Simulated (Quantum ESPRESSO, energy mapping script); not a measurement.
**CuF2 monolayer: exchange couplings from total energies**

Aim: the exchange couplings of CuF2 monolayer from the energies of a few collinear orders, and the ordering temperature that they give.

Program: Quantum ESPRESSO 7.5. Level of theory: LDA with U = 3 eV on Cu d, ortho-atomic projectors; plane waves, U on orthogonalised atomic orbitals unless named otherwise, collinear spin, no spin–orbit coupling. Results are calculated unless marked as measured.

Report form: the programs' logs are mostly left out.

## (1) The structure

The cell holds 3 atoms: 1 Cu and 2 F. Its edges and angles: a = 3.733 Å, b = 3.733 Å, c = 15.000 Å, α = 90.0°, β = 90.0°, γ = 90.0°. It derives from CuF2. one layer cut from the bulk crystal, unrelaxed, 15 A of vacuum. Vacuum lies along c.

The cell comes from a database of computed structures, and need not be the one that the compound takes in experiment.

A Hubbard U penalises fractional filling of the shell. It raises the cost of virtual hops to the neighbours, so couplings that rest on such hops usually weaken. These runs use Quantum ESPRESSO.

## (2) Probe run

One run in the crystal's own cell, under PBE with U = 4.5 eV on Cu d, ortho-atomic projectors, Quantum ESPRESSO with GBRV potentials, shows which elements keep a moment. Transition or f elements with 0.3 μB or more enter the spin model; moments induced on other atoms do not.

pw.in reads:

```
&control
  calculation = 'scf'
  prefix = 'pw'
  outdir = './tmp/'
  pseudo_dir = './pseudo/'
  verbosity = 'low'
/
&system
  ibrav = 0
  nat = 3
  ntyp = 2
  ecutwfc = 45
  ecutrho = 360
  nbnd = 26
  occupations = 'smearing'
  smearing = 'fd'
  degauss = 0.00367493
  nspin = 2
  starting_magnetization(1) = 0.0526
/
&electrons
  conv_thr = 7.5e-09
  electron_maxstep = 120
  mixing_beta = 0.3
  mixing_mode = 'plain'
/
ATOMIC_SPECIES
  Cu 63.5460 Cu.upf
  F 18.9984 F.upf
CELL_PARAMETERS angstrom
  3.73279800 0.00000000 0.00000000
  0.00000000 3.73279800 0.00000000
  0.00000000 0.00000000 15.00000000
ATOMIC_POSITIONS crystal
  Cu 0.00000000 0.00000000 0.50000000
  F 0.50000000 0.00000000 0.50000000
  F 0.00000000 0.50000000 0.50000000
K_POINTS automatic
  7 7 1 0 0 0
HUBBARD {ortho-atomic}
U Cu-3d 4.5
```

Launch:

```console
$ OMP_NUM_THREADS=1 mpirun -n 4 pw.x -nk 4 -in pw.in > pw.out
```

Elapsed: 21 s, on 4 MPI ranks of Arm Neoverse V2, shared host; peak memory 1.1 GiB.

Spin moment in the sphere by atom:

```tsv
atom	spin moment in the sphere (μB)
Cu1	0.808
F2	0.085
F3	0.085
```

The run ends ferromagnetic; Cu carries the moments.

## (3) Run 1 (parallel; cell A, 6 atoms)

The parallel order is the zero of energy for this cell and mesh.

The potential files are GBRV's for LDA; pw.x takes the functional from them.

pw.in reads:

```
&control
  calculation = 'scf'
  prefix = 'pw'
  outdir = './tmp/'
  pseudo_dir = './pseudo/'
  verbosity = 'low'
/
&system
  ibrav = 0
  nat = 6
  ntyp = 2
  ecutwfc = 45
  ecutrho = 360
  nbnd = 47
  occupations = 'smearing'
  smearing = 'fd'
  degauss = 0.00367493
  nspin = 2
  starting_magnetization(1) = 0.0526
/
&electrons
  conv_thr = 1.5e-08
  electron_maxstep = 120
  mixing_beta = 0.3
  mixing_mode = 'plain'
/
ATOMIC_SPECIES
  Cu 63.5460 Cu.upf
  F 18.9984 F.upf
CELL_PARAMETERS angstrom
  3.73279800 0.00000000 0.00000000
  0.00000000 7.46559600 0.00000000
  0.00000000 0.00000000 15.00000000
ATOMIC_POSITIONS crystal
  Cu 0.00000000 0.00000000 0.50000000
  Cu 0.00000000 0.50000000 0.50000000
  F 0.50000000 0.00000000 0.50000000
  F 0.50000000 0.50000000 0.50000000
  F 0.00000000 0.25000000 0.50000000
  F 0.00000000 0.75000000 0.50000000
K_POINTS automatic
  7 4 1 0 0 0
HUBBARD {ortho-atomic}
U Cu-3d 3
```

Run time: 82 s. Hardware: 4 MPI ranks; peak memory 2.2 GiB.

Spin moment in the sphere by atom:

```tsv
atom	spin moment in the sphere (μB)
Cu1	0.611
Cu2	0.611
F3	0.071
F4	0.071
F5	0.071
F6	0.071
```

The run ends ferromagnetic.

## (4) Compensated +− start in cell A (6 atoms)

This order reverses 2 of the 4 neighbours at 3.73 Å and 4 of the 4 neighbours at 5.28 Å, counted for an average magnetic atom.

pw.in, as its differences from that of step 3:

```diff
@@ -10,6 +10,6 @@
   nat = 6
-  ntyp = 2
+  ntyp = 3
   ecutwfc = 45
   ecutrho = 360
-  nbnd = 47
+  nbnd = 46
   occupations = 'smearing'
@@ -19,2 +19,3 @@
   starting_magnetization(1) = 0.0526
+  starting_magnetization(2) = -0.0526
 /
@@ -27,3 +28,4 @@
 ATOMIC_SPECIES
-  Cu 63.5460 Cu.upf
+  Cu1 63.5460 Cu.upf
+  Cu2 63.5460 Cu.upf
   F 18.9984 F.upf
@@ -34,4 +36,4 @@
 ATOMIC_POSITIONS crystal
-  Cu 0.00000000 0.00000000 0.50000000
-  Cu 0.00000000 0.50000000 0.50000000
+  Cu1 0.00000000 0.00000000 0.50000000
+  Cu2 0.00000000 0.50000000 0.50000000
   F 0.50000000 0.00000000 0.50000000
@@ -43,2 +45,3 @@
 HUBBARD {ortho-atomic}
-U Cu-3d 3
+U Cu1-3d 3
+U Cu2-3d 3
```

It took 86 s on 4 MPI ranks; peak memory 2.2 GiB.

Spin moment in the sphere by atom:

```tsv
atom	spin moment in the sphere (μB)
Cu1	0.696
Cu2	-0.696
F3	0.083
F4	-0.083
F5	0.000
F6	0.000
```

The run ends antiferromagnetic, 73.45 meV a magnetic atom below the parallel order of its cell.

## (5) Order 3: parallel, cell B of 6 atoms

A new cell needs its own zero of energy.

This run holds the same structure in another cell (a 3.733 → 5.279 Å, γ 90.0 → 45.0°).

pw.in reads:

```
&control
  calculation = 'scf'
  prefix = 'pw'
  outdir = './tmp/'
  pseudo_dir = './pseudo/'
  verbosity = 'low'
/
&system
  ibrav = 0
  nat = 6
  ntyp = 2
  ecutwfc = 45
  ecutrho = 360
  nbnd = 47
  occupations = 'smearing'
  smearing = 'fd'
  degauss = 0.00367493
  nspin = 2
  starting_magnetization(1) = 0.0526
/
&electrons
  conv_thr = 1.5e-08
  electron_maxstep = 120
  mixing_beta = 0.3
  mixing_mode = 'plain'
/
ATOMIC_SPECIES
  Cu 63.5460 Cu.upf
  F 18.9984 F.upf
CELL_PARAMETERS angstrom
  3.73279800 3.73279800 0.00000000
  0.00000000 7.46559600 0.00000000
  0.00000000 0.00000000 15.00000000
ATOMIC_POSITIONS crystal
  Cu 0.00000000 0.00000000 0.50000000
  Cu 0.00000000 0.50000000 0.50000000
  F 0.50000000 0.75000000 0.50000000
  F 0.50000000 0.25000000 0.50000000
  F 0.00000000 0.25000000 0.50000000
  F 0.00000000 0.75000000 0.50000000
K_POINTS automatic
  7 7 1 0 0 0
HUBBARD {ortho-atomic}
U Cu-3d 3
```

Elapsed: 1.9 min, on 4 MPI ranks; peak memory 2.2 GiB; 7.6 min of CPU time.

The run ends ferromagnetic. For each magnetic atom its energy differs from the parallel run of the first cell by 1.93 meV, an error that one common reference would have brought in.

## (6) Compensated +− start in cell B (6 atoms)

This order reverses 4 of the 4 neighbours at 3.73 Å and 0 of the 4 neighbours at 5.28 Å, counted for an average magnetic atom.

pw.in, as its differences from that of step 5:

```diff
@@ -10,6 +10,6 @@
   nat = 6
-  ntyp = 2
+  ntyp = 3
   ecutwfc = 45
   ecutrho = 360
-  nbnd = 47
+  nbnd = 46
   occupations = 'smearing'
@@ -19,2 +19,3 @@
   starting_magnetization(1) = 0.0526
+  starting_magnetization(2) = -0.0526
 /
@@ -27,3 +28,4 @@
 ATOMIC_SPECIES
-  Cu 63.5460 Cu.upf
+  Cu1 63.5460 Cu.upf
+  Cu2 63.5460 Cu.upf
   F 18.9984 F.upf
@@ -34,4 +36,4 @@
 ATOMIC_POSITIONS crystal
-  Cu 0.00000000 0.00000000 0.50000000
-  Cu 0.00000000 0.50000000 0.50000000
+  Cu1 0.00000000 0.00000000 0.50000000
+  Cu2 0.00000000 0.50000000 0.50000000
   F 0.50000000 0.75000000 0.50000000
@@ -43,2 +45,3 @@
 HUBBARD {ortho-atomic}
-U Cu-3d 3
+U Cu1-3d 3
+U Cu2-3d 3
```

Run time: 91 s. Hardware: 4 MPI ranks; peak memory 2.3 GiB.

The run ends antiferromagnetic, 162.83 meV a magnetic atom below the parallel order of its cell.

## (7) Run 5 (parallel; cell C, 9 atoms)

pw.in reads:

```
&control
  calculation = 'scf'
  prefix = 'pw'
  outdir = './tmp/'
  pseudo_dir = './pseudo/'
  verbosity = 'low'
/
&system
  ibrav = 0
  nat = 9
  ntyp = 2
  ecutwfc = 45
  ecutrho = 360
  nbnd = 68
  occupations = 'smearing'
  smearing = 'fd'
  degauss = 0.00367493
  nspin = 2
  starting_magnetization(1) = 0.0526
/
&electrons
  conv_thr = 2.2e-08
  electron_maxstep = 120
  mixing_beta = 0.3
  mixing_mode = 'plain'
/
ATOMIC_SPECIES
  Cu 63.5460 Cu.upf
  F 18.9984 F.upf
CELL_PARAMETERS angstrom
  3.73279800 3.73279800 0.00000000
  0.00000000 11.19839400 0.00000000
  0.00000000 0.00000000 15.00000000
ATOMIC_POSITIONS crystal
  Cu 0.00000000 0.00000000 0.50000000
  Cu 0.00000000 0.33333333 0.50000000
  Cu 0.00000000 0.66666667 0.50000000
  F 0.50000000 0.83333333 0.50000000
  F 0.50000000 0.16666667 0.50000000
  F 0.50000000 0.50000000 0.50000000
  F 0.00000000 0.16666667 0.50000000
  F 0.00000000 0.50000000 0.50000000
  F 0.00000000 0.83333333 0.50000000
K_POINTS automatic
  9 3 1 0 0 0
HUBBARD {ortho-atomic}
U Cu-3d 3
```

Elapsed: 3.7 min, on 4 MPI ranks; peak memory 3.5 GiB.

The run ends ferromagnetic. For each magnetic atom its energy differs from the parallel run of the first cell by -1.64 meV, an error that one common reference would have brought in.

## (8) Run 6 (uncompensated ++−; cell C, 9 atoms)

This order reverses 2.67 of the 4 neighbours at 3.73 Å and 1.33 of the 4 neighbours at 5.28 Å, counted for an average magnetic atom.

pw.in, as its differences from that of step 7:

```diff
@@ -10,6 +10,6 @@
   nat = 9
-  ntyp = 2
+  ntyp = 3
   ecutwfc = 45
   ecutrho = 360
-  nbnd = 68
+  nbnd = 67
   occupations = 'smearing'
@@ -19,2 +19,3 @@
   starting_magnetization(1) = 0.0526
+  starting_magnetization(2) = -0.0526
 /
@@ -27,3 +28,4 @@
 ATOMIC_SPECIES
-  Cu 63.5460 Cu.upf
+  Cu1 63.5460 Cu.upf
+  Cu2 63.5460 Cu.upf
   F 18.9984 F.upf
@@ -34,5 +36,5 @@
 ATOMIC_POSITIONS crystal
-  Cu 0.00000000 0.00000000 0.50000000
-  Cu 0.00000000 0.33333333 0.50000000
-  Cu 0.00000000 0.66666667 0.50000000
+  Cu1 0.00000000 0.00000000 0.50000000
+  Cu1 0.00000000 0.33333333 0.50000000
+  Cu2 0.00000000 0.66666667 0.50000000
   F 0.50000000 0.83333333 0.50000000
@@ -46,2 +48,3 @@
 HUBBARD {ortho-atomic}
-U Cu-3d 3
+U Cu1-3d 3
+U Cu2-3d 3
```

Wall time 3.8 min (4 MPI ranks); peak memory 3.6 GiB.

The run ends ferrimagnetic, 108.84 meV a magnetic atom below the parallel order of its cell.

## (9) Mapping onto a Heisenberg model

Each energy difference is a sum of couplings weighted by the pairs that the order reverses. A few near shells are fitted to the differences by least squares. Energies are those extrapolated to zero occupation width, not the free energies F.

The orders side by side; each is measured from the parallel order in the same cell and on the same mesh:

```tsv
order	atoms	energy (meV a magnetic atom)	moments (μB)	moments kept as typed	opposed neighbours at 3.73, 5.28 Å
parallel in cell A	6	0.00	0.61	yes	0, 0
compensated +− in cell A	6	-73.45	0.70	yes	2, 4
parallel in cell B	6	0.00	0.62	yes	0, 0
compensated +− in cell B	6	-162.83	0.65	yes	4, 0
parallel in cell C	9	0.00	0.55	yes	0, 0
uncompensated ++− in cell C	9	-108.84	0.61 to 0.69	yes	2.67, 1.33
```

The Heisenberg fit (each pair counts twice, positive J is ferromagnetic):

```tsv
pair	distance (Å)	neighbours	J (meV)
Cu–Cu	3.73	4	-20.5
Cu–Cu	5.28	4	0.973
```

Adding the shell at 7.47 Å gives -20, 1.00 and -0.55 meV and a mean-field temperature of 644 K, an exact solve that tests nothing.

The script's first fit took in one more shell; these couplings, and the temperatures drawn from them, were computed anew from the same energies.

Limits of this fit: couplings between layers, chains or clusters are absent from the fit or under 2 % of the largest, so temperatures below mark short-range order; moments change by up to 25 % between orders; some orders are gapless and others have a gap.

In mean field these couplings order at 664 K, and give a Curie–Weiss temperature of -604 K.

## (10) Ordering temperature by Monte Carlo

Mean field ignores fluctuations and overstates the ordering temperature, so the model is also sampled. The heat capacity peaks where order sets in.

Classical unit spins with these couplings on 20×14×1 copies of a cell that holds the lowest order (560 spins), heat-bath sweeps, cooled from random directions, 300 sweeps to settle and 900 measured at each temperature.

```tsv
T (K)	heat capacity (k_B a spin)
79.7	1.18
148	1.00
217	1.11
285	1.52
319	1.53
354	1.44
422	1.25
457	1.17
525	0.79
594	0.66
662	0.42
731	0.40
```

The smoothed heat capacity has a broad peak at 324 K. An isotropic layer has no long-range order above 0 K, so no order parameter is shown.

## (11) Results

```json
{
  "lowest order tried": "compensated +− in cell B",
  "largest fitted value, Cu–Cu at 3.73 Å": "-20.5 meV",
  "ordering temperature, mean field": "664 K",
  "heat-capacity peak, Monte Carlo": "324 K"
}
```

**Reading.** Of the orders tried, CuF2 monolayer prefers the order “compensated +− in cell B” under LDA+U (3 eV), QE, GBRV, with 4 of 4 neighbours at 3.73 Å and 0 of 4 neighbours at 5.28 Å opposed. The largest fitted coupling is the Cu–Cu pair at 3.73 Å, antiferromagnetic at -20 meV, across a ligand at about 180°. The orders also reverse pairs at 7.47 Å, which are not fitted, so the fitted values hold their part too. With 3 differences for 2 couplings the fit misses by 2.2 meV at most, a small part of the spread. Taking in the shell at 7.47 Å as well gives -20, 1.00 and -0.55 meV and a mean-field temperature of 644 K. The shorter fit, which has an equation to spare, is the one used. In the fitted orders moments change by up to 25 % against the parallel run of the same cell, so a model of fixed spins is doubtful here. The fit is in doubt: some orders are gapless and others have a gap. The couplings are then rough, the small ones most of all. The fitted couplings above 2 % of the largest link the moments within layers only, where isotropic couplings give no order above 0 K. The peak at 324 K marks where short-range order sets in on this finite lattice; real ordering needs anisotropy.

[Logs and program files are shortened in this print: banners, set-up blocks, solver, clock and traceback lines can be left out without a mark of their own.]

[Logs are printed without paths, hosts, clocks, repeated set-up lines and the standing remarks that a program may print on its own settings, such as how far it seeks lower states.]

[Hosts, paths, dates, database ids (printed as entryN), source tags and the programs' standing remarks are cut or masked in the printed files.]

[Where a cell is said to come from a database of computed structures, the database is the Materials Project.]
